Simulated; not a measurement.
# SrCl2 (Fm-3m): from the cell to its phonons, part 2 of 2

Task: relax SrCl2 (Fm-3m), then find its harmonic phonons.

DFT PBE, scalar-relativistic, plane waves, PAW.

So far. Step 3 (Relaxing to small forces for the phonons): The forces vanish by symmetry and the pressure is 0.003 GPa, within the tolerances set. The cell now holds 29.09 Å³/atom. The relaxed cell has a = 7.041 Å (conventional setting).

## 4. Modes at Γ

The zone centre is the only wavevector solved here; it holds the modes that light can see, as far as symmetry allows. The response to a homogeneous field gives the Born charges and the dielectric tensor.

Input file input.yaml:

```yaml
crystal:
  lattice:
    - [0.0, 3.5204798077, 3.5204798077]
    - [3.5204798077, 0.0, 3.5204798077]
    - [3.5204798077, 3.5204798077, 0.0]
  atoms:
    - { symbol: Sr, position: [0.0, 0.0, 0.0] }
    - { symbol: Cl, position: [0.25, 0.25, 0.25] }
    - { symbol: Cl, position: [0.75, 0.75, 0.75] }
kpoints:
  mp_grid: { grid: [6, 6, 6] }
hamiltonian:
  xc: pbe
scf:
  occupations: { method: fixed }
output:
  eigenvalues: true
phonons:
  method: dfpt
  dielectric: true
  rigid_motions: translations
```

Run with:

```sh
$ dft run input.yaml --threads 4 --pin off --max-ram 7168MiB --backend cpu --events-out ev --progress --plain --runs-dir out
```

Numbers of over 12 decimals in the logs are rounded to 6 here.

The program printed:

```text
[...]
Crystal: 3 atoms, lattice volume = 87.264 Å³
Basis set: ecut = 420 eV, 1687 PW (Γ), exchange–correlation on 72×72×72 points (8 copies of the dense FFT grid, shifted against one another)
Bands: 16, of which v1, the nominal top of the filled ones, is band 12 counted from 1 (11 counted from 0)
Symmetry: 48 space group operations
k-points: 46 of 216 (irreducible under 4 space group operations, time reversal used)
[...]
SCF iter   1: F=—  HF=-5710.730733 eV  |F-HF|=—  |Δ(HF+E_count)|=         —  Δρ=3.72e-4  dr2=9.57e-5  ethr=1.77e-3  ⟨swp⟩=6.7  Hψ=4450  notcnv=0  defer=71
[...]
SCF iter   8: F=-5710.731993 eV  HF=-5710.731993 eV  |F-HF|=2.18e-11  |Δ(HF+E_count)|=  5.09e-11  Δρ=2.26e-7  dr2=3.97e-11  ethr=1.00e-12  ⟨swp⟩=11.0  Hψ=5661  notcnv=0
SCF 1 converged in 8 iterations: F = -5710.731993 eV  dr2 = 3.97e-11
[...]
NSCF: frozen V_eff on 2 k-points
DFPT response loops at Γ: preconditioner auto → none (the input reference at scf.mixing.eps_inf says where Resta's filter doesn't serve); β = 0.50; Broyden in place of MSR1
SCF converged after 8 iterations
Free energy (F): -5710.731993 eV
[...]
Internal energy: -5710.731993 eV  (E = F + TS)
E sigma→0 (E₀):  -5710.731993 eV
Fermi energy:    2.841905 eV
[...]
--- Band table (eV; the first three rows and the last of 46) ---
  k-point 0: bands = [... 8 lower, 0.8172, 2.5182, 2.5182, 2.5182, 8.0784, 8.9515, 8.9515, 11.7690]
  k-point 1: bands = [... 8 lower, 0.9894, 2.2199, 2.3772, 2.3772, 8.6592, 9.1455, 9.1455, 10.7875]
  k-point 2: bands = [... 8 lower, 1.3166, 1.7225, 2.0613, 2.0613, 9.4504, 9.4504, 9.6033, 10.7190]
  k-point 45: bands = [... 8 lower, 1.5944, 1.7093, 2.4555, 2.5408, 9.0794, 9.7804, 10.0971, 10.2526]
--- Phonons (Γ-DFPT): 2 representative perturbations + reference, on 46 of 216 k-points (Σ response iterations 6) ---
  k mesh reduced under 4 symmetry operations, with k and −k counted as one. Each operation leaves every solved perturbation unchanged. A smaller set is not considered because the run solves the response to a homogeneous field
  ASR residual: 4.598e-4 → 0.000e0 eV/Å²; symmetrization residual: 1.177e-6 eV/Å²
  ASR residual per site (eV/Å²): 4.60e-4 2.79e-4 2.79e-4
  Γ frequencies (cm⁻¹): 0.00 0.00 0.00 125.77 125.77 125.77 170.94 170.94 170.94
  ε∞ (high-frequency dielectric tensor):
        2.877802    -0.000000     0.000000
        0.000000     2.877802     0.000000
        0.000000     0.000000     2.877802
  ε⁰ (static dielectric tensor: ions relaxed, cell fixed):
        8.549082    -0.000000     0.000000
       -0.000000     8.549082    -0.000000
        0.000000    -0.000000     8.549082
  ε⁰ − ε∞ (ionic part):
        5.671281    -0.000000     0.000000
       -0.000000     5.671281    -0.000000
        0.000000    -0.000000     5.671281
  softest optical mode at Γ: 125.77 cm⁻¹; the repairs (sum rule, projections) moved no ω² at Γ by more than (1.49 cm⁻¹)²
  Born effective charges Z* (e; rows j = field, columns β = displacement):
    site 0:
         2.49691   -0.00000   -0.00000
         0.00000    2.49691    0.00000
         0.00000   -0.00000    2.49691
    site 1:
        -1.24845    0.00000    0.00000
        -0.00000   -1.24845   -0.00000
         0.00000    0.00000   -1.24845
    site 2:
        -1.24845    0.00000    0.00000
        -0.00000   -1.24845   -0.00000
         0.00000    0.00000   -1.24845
  Z* charge neutrality: 2.651e-5 e pre-enforcement
  k-mesh period / interband length: 29.9 Å / 1.27 Å = 23.56 at k = (0.0000, 0.0000, 0.0000), direct gap 5.560 eV — 14 or more, which is no proof of convergence
  optical modes at Γ without the LO–TO term, one row a degenerate level:
      ω (cm⁻¹)  modes    IR ((D/Å)²/amu)
        125.77      3            11.0109
        170.94      3             0.0000
  optical modes at Γ + LO–TO along q̂ = [1.0000, 0.0000, 0.0000]:
      ω (cm⁻¹)  modes    IR ((D/Å)²/amu)
        125.77      2             7.3406
        170.94      3             0.0000
        216.77      1             3.6703
  optical modes at Γ + LO–TO along q̂ = [0.0000, 1.0000, 0.0000]:
      ω (cm⁻¹)  modes    IR ((D/Å)²/amu)
        125.77      2             7.3406
        170.94      3             0.0000
        216.77      1             3.6703
  optical modes at Γ + LO–TO along q̂ = [0.0000, 0.0000, 1.0000]:
      ω (cm⁻¹)  modes    IR ((D/Å)²/amu)
        125.77      2             7.3406
        170.94      3             0.0000
        216.77      1             3.6703
```

The job ended after 8.8 s (4 threads of Arm Neoverse V2, shared host; peak memory 0.57 GiB).

This step gave:

```
sum-rule residual before enforcement                    : 4.60e-4 eV/Å²
miss of the charge sum rule                             : 2.65e-5 e
point group                                             : m-3m
highest optical mode at the zone centre (no LO-TO term) : 170.9 cm⁻¹
lowest optical zone-centre mode                         : 125.8 cm⁻¹
mean high-frequency dielectric constant                 : 2.878
largest Born charge (third of the trace)                : 2.497 e
mean static dielectric constant                         : 8.549
top of the zone-centre spectrum with the field          : 216.8 cm⁻¹
```

Without the LO-TO term. Patterns of degenerate modes are one choice out of their space. Modes at Γ, with each element's share of the kinetic energy:

| mode | frequency (cm⁻¹) | symmetry | Sr % | Cl % |
| --- | --- | --- | --- | --- |
| 1 | 0.0 | acoustic | 55 | 45 |
| 2 | 0.0 | acoustic | 55 | 45 |
| 3 | 0.0 | acoustic | 55 | 45 |
| 4 | 125.8 | T1u | 45 | 55 |
| 5 | 125.8 | T1u | 45 | 55 |
| 6 | 125.8 | T1u | 45 | 55 |
| 7 | 170.9 | T2g | 0 | 100 |
| 8 | 170.9 | T2g | 0 | 100 |
| 9 | 170.9 | T2g | 0 | 100 |

Displacements in mode 5 (125.8 cm⁻¹), the largest set to 1:
```
Sr1 -0.37  0.00  0.81
Cl2  0.46  0.00 -1.00
Cl3  0.46  0.00 -1.00
```

Displacements in mode 9 (170.9 cm⁻¹), the largest set to 1:
```
Sr1  0.00  0.00  0.00
Cl2  0.00 -0.37  1.00
Cl3  0.00  0.37 -1.00
```

Optical modes at the zone centre, without and with the macroscopic field of the longitudinal modes; each column is sorted by frequency, so a row need not hold one and the same mode. Modes with and without the field, by row:

| rank among optical modes | no field (cm⁻¹) | q along (1, 0, 0) (cm⁻¹) |
| --- | --- | --- |
| 1 | 125.8 | 125.8 |
| 2 | 125.8 | 125.8 |
| 3 | 125.8 | 170.9 |
| 4 | 170.9 | 170.9 |
| 5 | 170.9 | 170.9 |
| 6 | 170.9 | 216.8 |

Born charge (rows field, columns displacement) (e), principal values of the symmetric part by kind of site:

| atom | atoms with these values | low | middle | high | mean |
| --- | --- | --- | --- | --- | --- |
| Sr1 | 1 | 2.50 | 2.50 | 2.50 | 2.50 |
| Cl2 | 2 | -1.25 | -1.25 | -1.25 | -1.25 |

In full for Cl2:

```
-1.25  0.00  0.00
 0.00 -1.25  0.00
 0.00  0.00 -1.25
```

High-frequency dielectric tensor:

```
2.88 0.00 0.00
0.00 2.88 0.00
0.00 0.00 2.88
```

Static dielectric tensor (ions relaxed, fixed cell):

```
8.55 0.00 0.00
0.00 8.55 0.00
0.00 0.00 8.55
```

Transverse modes. Infrared lines, with heights relative to the strongest:

| position (cm⁻¹) | label | relative intensity |
| --- | --- | --- |
| 126 | T1u | 100 |
| 171 | T2g | 0.0 |

Before it was imposed, the acoustic sum rule was missed by 4.6e-4 eV/Å² and the charge sum rule by 2.7e-5 e. Small misses are needed for a sound result but don't prove that mesh and cutoff are converged. The lowest optical mode is real, 126 cm⁻¹.

## 5. Summary of results

```yaml
space_group_after_relaxation_within_0p01_a: Fm-3m
volume_per_atom: 29.1 Å³
gap_on_the_k_mesh: 5.24 eV
highest_optical_mode_at_the_zone_centre_no_lo_to_term: 171 cm⁻¹
top_of_the_zone_centre_spectrum_with_the_field: 217 cm⁻¹
lowest_optical_zone_centre_mode: 126 cm⁻¹
mean_high_frequency_dielectric_constant: 2.88
mean_static_dielectric_constant: 8.55
largest_born_charge_third_of_the_trace: 2.50 e
imaginary_modes_at_gamma_the_only_wavevector_solved: none
```

The structure is stable against zone-centre distortions, since no mode there is imaginary; other wavevectors were not solved, so zone-boundary instabilities are untested. Without the field, the optical modes at Γ span 126 to 171 cm⁻¹. No dispersion was computed. The highest mode in this list at Γ, 170.9 cm⁻¹, is mostly motion of Cl (100 % of the kinetic energy). With the macroscopic field of the longitudinal modes the top of the zone-centre spectrum lies at 217 cm⁻¹, against 171 cm⁻¹ without it. Lattice motion raises the mean dielectric constant from 2.878 to 8.549. The strongest infrared line is at 126 cm⁻¹. These are harmonic frequencies at zero temperature: anharmonic shifts, linewidths and thermal expansion are left out.

[Logs are printed without paths, hosts, clocks, repeated set-up lines and the standing remarks that a program may print on its own settings, such as how far it seeks lower states.]

[Hosts, paths, dates, database ids (printed as entryN), source tags and the programs' standing remarks are cut or masked in the printed files.]
